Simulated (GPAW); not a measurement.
**Optical response of ZnSe (Stilleite)**

Wanted: where ZnSe (Stilleite) starts to absorb, how strongly, and its refractive index.

Program: GPAW 26.7.0. Level of theory: DFT, PBE, plane-wave PAW (GPAW data sets), scalar-relativistic, RPA, optical limit. Results are calculated unless marked as measured.

### 1. The structure

Symmetry: F-43m, No. 216, cubic system. Conventional cell: a = 5.668 Å, b = 5.668 Å, c = 5.668 Å, α = 90.00°, β = 90.00°, γ = 90.00°. Se has 4 Zn at 2.45 Å nearest. Nearest to Zn lie 4 Se at 2.45 Å. Farther neighbours and most contacts between anions are not listed.

Structure file:

```xyz
2
Lattice="0.0000 2.8338 2.8338 2.8338 0.0000 2.8338 2.8338 2.8338 0.0000" Properties=species:S:1:pos:R:3 pbc="T T T"
Se    4.2507    4.2507    4.2507
Zn    0.0000    0.0000    0.0000
```

### 2. Dielectric function, RPA

Local fields let the induced charge screen the field inside the cell, which as a rule lowers ε, most along directions where the density is uneven.

df.py reads:

```python
from gpaw.response.df import DielectricFunction

df = DielectricFunction('full.gpw', frequencies={'type': 'nonlinear', 'domega0': 0.03, 'omega2': 8},
                        ecut=50,
                        eta=0.15,
                        nbands=32,
                        txt='df.txt')
for direction in ['x', 'z']:
    df.get_dielectric_function(xc='RPA', direction=direction, filename=f'df_{direction}.csv')
```

The run is started by

```
$ OMP_NUM_THREADS=1 python df.py
```

Numbers of over 12 decimals in the logs are rounded to 6 here.

What it wrote:

```text
Using integrator: PointIntegrator
NonLinearFrequencyDescriptor(from 0.000 to 49.462 eV, 464 points)
Nonperiodic BCs:  [False False False]
Using integrator: PointIntegrator
NonLinearFrequencyDescriptor(from 0.000 to 49.462 eV, 464 points)
Nonperiodic BCs:  [False False False]

Calculating chi0 body with:
    Ground state adapter containing:
    Number of spins: 1
    Number of kpoints: 1331
    Number of irreducible kpoints: 56
    Number of completely occupied states: 9
    Number of partially occupied states: 9

    Linear response parametrization:
    q_c: [0.0, 0.0, 0.0]
    Number of frequency points: 464
    Planewave cutoff: 50.0
    Number of bands: 32
    Number of planewaves: 27
    Broadening (eta): 0.15

Integrating chi0 body.

Symmetries of q_c:
    Direct symmetries (Uq -> q): 24
    Indirect symmetries (TUq -> q): 24
In total 48 allowed symmetries.

56 groups of equivalent kpoints. 95.792637% reduction.

Integral kind: spectral function

Calculating chi0 optical extensions with:
    Ground state adapter containing:
    Number of spins: 1
    Number of kpoints: 1331
    Number of irreducible kpoints: 56
    Number of completely occupied states: 9
    Number of partially occupied states: 9

    Linear response parametrization:
    Number of frequency points: 464
    Planewave cutoff: 50.0
    Number of bands: 32
    Number of planewaves: 27
    Broadening (eta): 0.15
Integrating chi0 head and wings.

Symmetries of q_c:
    Direct symmetries (Uq -> q): 24
    Indirect symmetries (TUq -> q): 24
In total 48 allowed symmetries.

56 groups of equivalent kpoints. 95.792637% reduction.

Integral kind: spectral function wings
```

Elapsed: 6 s, on 1 thread of Intel Xeon Platinum 8559C (Emerald Rapids), shared host; peak memory 0.24 GiB.

This step gave:

```
electronic dielectric constant ε∞, mean over x, y and z (by symmetry where fewer were run) : 6.984
main peak of Im epsilon, first axis                                                        : 5.373 eV
```

Some rows of df_x.csv (energy; Re and Im without local fields; Re and Im with them):

```text
0.000000, 7.704229, -0.000000, 6.984277, 0.000000
0.429336, 7.796197, 0.069408, 7.072021, 0.066494
0.878195, 8.161594, 0.227858, 7.424564, 0.222932
1.347938, 7.964712, 1.211615, 7.185743, 1.220569
1.840057, 9.167779, 1.005458, 8.339446, 0.990379
2.356191, 8.951557, 1.537865, 8.011799, 1.508604
2.898142, 9.872902, 2.927243, 8.770631, 2.817192
3.467895, 7.633377, 6.314668, 6.499527, 6.067770
4.067647, 6.656560, 8.297347, 5.577365, 7.785184
4.699832, 8.704244, 7.249071, 6.747263, 6.181895
5.367152, 5.217537, 14.064834, 4.757295, 10.978466
6.072622, -2.898596, 10.431190, -1.983593, 9.234113
6.819608, 1.466485, 6.708511, 0.922443, 4.421967
7.611886, -3.192756, 7.014513, -1.146481, 6.136430
8.453705, -2.940203, 3.887787, -1.760069, 3.814941
9.349861, -1.651298, 2.532804, -1.104377, 2.321440
10.305790, -1.728133, 2.179200, -0.949924, 2.193417
11.327680, -1.097763, 1.326380, -0.725754, 1.390603
12.422601, -0.895909, 0.939702, -0.657292, 1.109011
13.598673, -0.508386, 0.754532, -0.335831, 0.794131
```

The Im ε, E ∥ x or z has structure finer than the step of the table below, so its rows give means over 0.5 eV, whole bins alone (the curve runs from 0 to 14.0 eV). Peaks (eV: height): 3.38: 7.03, 4.02: 7.99, 5.37: 11.0, 7.55: 6.22.

Values under the direct gap are tails of Lorentzian lines. The Im ε, E ∥ x or z by photon energy; means over each step:

photon energy (eV), Im ε, E ∥ x or z and a bar:
```
      0.5        0.1 
      1.0        0.5 #
      1.5        0.9 ##
      2.0        1.7 #####
      2.5        1.9 #####
      3.0        3.2 #########
      3.5        5.6 ################
      4.0        6.9 ####################
      4.5        5.6 ################
      5.0        7.5 ######################
      5.5       10.3 ##############################
      6.0        9.2 ###########################
      6.5        4.8 ##############
      7.0        5.4 ################
      7.5        5.8 #################
      8.0        4.4 #############
      8.5        3.7 ##########
      9.0        2.9 ########
      9.5        2.4 #######
     10.0        2.0 ######
     10.5        2.0 ######
     11.0        1.5 ####
     11.5        1.4 ####
     12.0        1.4 ####
     12.5        1.1 ###
     13.0        1.0 ###
     13.5        0.8 ##
```

Table of Re ε, E ∥ x or z by photon energy:

```csv
photon energy (eV),"Re ε, E ∥ x or z"
0.0,6.98
0.5,7.11
1.0,7.60
1.5,7.21
2.0,8.44
2.5,8.30
3.0,8.92
3.5,6.42
4.0,6.77
4.5,6.03
5.0,6.03
5.5,3.22
6.0,-0.811
6.5,-0.840
7.0,0.966
7.5,-0.204
8.0,-1.72
8.5,-1.76
9.0,-1.66
9.5,-1.12
10.0,-0.810
10.5,-0.984
11.0,-0.848
11.5,-0.618
12.0,-0.666
12.5,-0.617
13.0,-0.439
13.5,-0.390
```

Refractive index n and extinction k against photon energy:

```csv
photon energy (eV),n,k
0.0,2.64,0
0.5,2.67,0.0151
1.0,2.76,0.0630
1.5,2.69,0.131
2.0,2.93,0.366
2.5,2.90,0.331
3.0,3.02,0.483
3.5,2.73,1.01
4.0,2.93,1.35
4.5,2.66,1.01
5.0,2.79,1.32
5.5,2.63,1.92
6.0,2.14,2.33
6.5,1.37,1.65
7.0,1.84,1.56
7.5,1.71,1.77
8.0,1.21,1.79
8.5,1.06,1.70
9.0,0.913,1.58
9.5,0.902,1.39
10.0,0.816,1.22
10.5,0.763,1.25
11.0,0.668,1.14
11.5,0.649,1.02
12.0,0.693,1.07
12.5,0.562,0.966
13.0,0.547,0.859
13.5,0.493,0.795
```

Values under the direct gap are tails of Lorentzian lines. The loss function −Im 1/ε at q → 0, E ∥ x or z by energy loss; read off at these points:

energy loss (eV), loss function −Im 1/ε at q → 0, E ∥ x or z and a bar:
```
     0.00       0.00 
     0.50       0.00 
     1.00       0.01 
     1.50       0.01 
     2.00       0.03 #
     2.50       0.03 #
     3.00       0.03 #
     3.50       0.08 ##
     4.00       0.07 ##
     4.50       0.08 ##
     5.00       0.08 ##
     5.50       0.09 ###
     6.00       0.10 ###
     6.50       0.21 ######
     7.00       0.17 #####
     7.50       0.17 #####
     8.00       0.20 ######
     8.50       0.22 #######
     9.00       0.26 ########
     9.50       0.33 ##########
    10.00       0.43 #############
    10.50       0.41 ############
    11.00       0.50 ###############
    11.50       0.62 ##################
    11.63       0.66 ###################
    12.00       0.56 ################
    12.50       0.70 ####################
    13.00       0.87 ##########################
    13.50       1.02 ##############################
```

The Im ε, E ∥ x or z has structure finer than the step of the table below, so its rows give means over 0.5 eV, whole bins alone (the curve runs from 0 to 14.0 eV). Peaks (eV: height): without local fields 3.38: 7.37, 4.02: 8.58, 5.37: 14.1, 7.04: 8.66; with local fields 3.38: 7.03, 4.02: 7.99, 5.37: 11.0, 7.55: 6.22.

Values under the direct gap are tails of Lorentzian lines. The Im ε, E ∥ x or z by photon energy; means over each step:

```csv
photon energy (eV),without local fields,with local fields
0.5,0.0885,0.0852
1.0,0.461,0.459
1.5,0.854,0.851
2.0,1.69,1.68
2.5,1.96,1.92
3.0,3.32,3.16
3.5,5.90,5.57
4.0,7.39,6.86
4.5,6.29,5.61
5.0,9.36,7.51
5.5,13.1,10.3
6.0,10.7,9.15
6.5,6.05,4.81
7.0,7.80,5.39
7.5,7.09,5.76
8.0,4.84,4.36
8.5,3.85,3.67
9.0,2.81,2.85
9.5,2.47,2.36
10.0,2.21,2.04
10.5,1.90,1.98
11.0,1.45,1.54
11.5,1.34,1.36
12.0,1.28,1.43
12.5,0.937,1.10
13.0,0.872,0.961
13.5,0.757,0.825
```

Optical constants at common wavelengths, from n + ik = √ε:

```csv
wavelength (nm),n,k,R (%),1/α
1550,2.71,0.033,21.2,3.8 µm
800,2.71,0.116,21.4,547 nm
633,2.95,0.302,24.8,167 nm
532,2.82,0.260,23.1,163 nm
405,3.08,0.491,27.0,66 nm
365,3.02,1.152,30.9,25 nm
308,2.87,1.389,32.1,18 nm
```

Below the direct gap, k and the depth come from the tails of the Lorentzian lines, not from transitions.

Rows near the edge hang on the gap, which this functional as a rule makes too small, and phonon-assisted absorption is left out.

### 3. What came out

```
electronic dielectric constant ε∞, mean over x, y and z (by symmetry where fewer were run) (RPA) : 6.98
main peak of Im epsilon, first axis                                                              : 5.37 eV
```

In words: At this level (PBE, RPA) ZnSe has ε∞ = 6.98 and n = 2.71 at 1550 nm, and Im ε peaks at 5.4 eV. Local fields change the static value along x from 7.70 to 6.98 (-9 %). Distinct maxima of Im ε, read by a parabola through the highest points, lie at 3.38 eV (7.0), 4.02 eV (8.0), 5.37 eV (11) and 5.67 eV (10). Excitons and phonon-assisted transitions are missing; PBE gaps are as a rule too small, which pulls the onset down and ε∞ up. The sum runs over mesh points, so small or evenly spaced maxima can still be ripples of the mesh. In this version of GPAW the matrix elements of the optical limit are incomplete, which can lower ε − 1 by up to a tenth where first-row anions or d states rule, and shift it by more in d metals.

[Machine, clock and banner lines and Python warnings are left out of the logs.]

[Logs are printed without paths, hosts, clocks, repeated set-up lines and the standing remarks that a program may print on its own settings, such as how far it seeks lower states.]

[Hosts, paths, dates, database ids (printed as entryN), source tags and the programs' standing remarks are cut or masked in the printed files.]
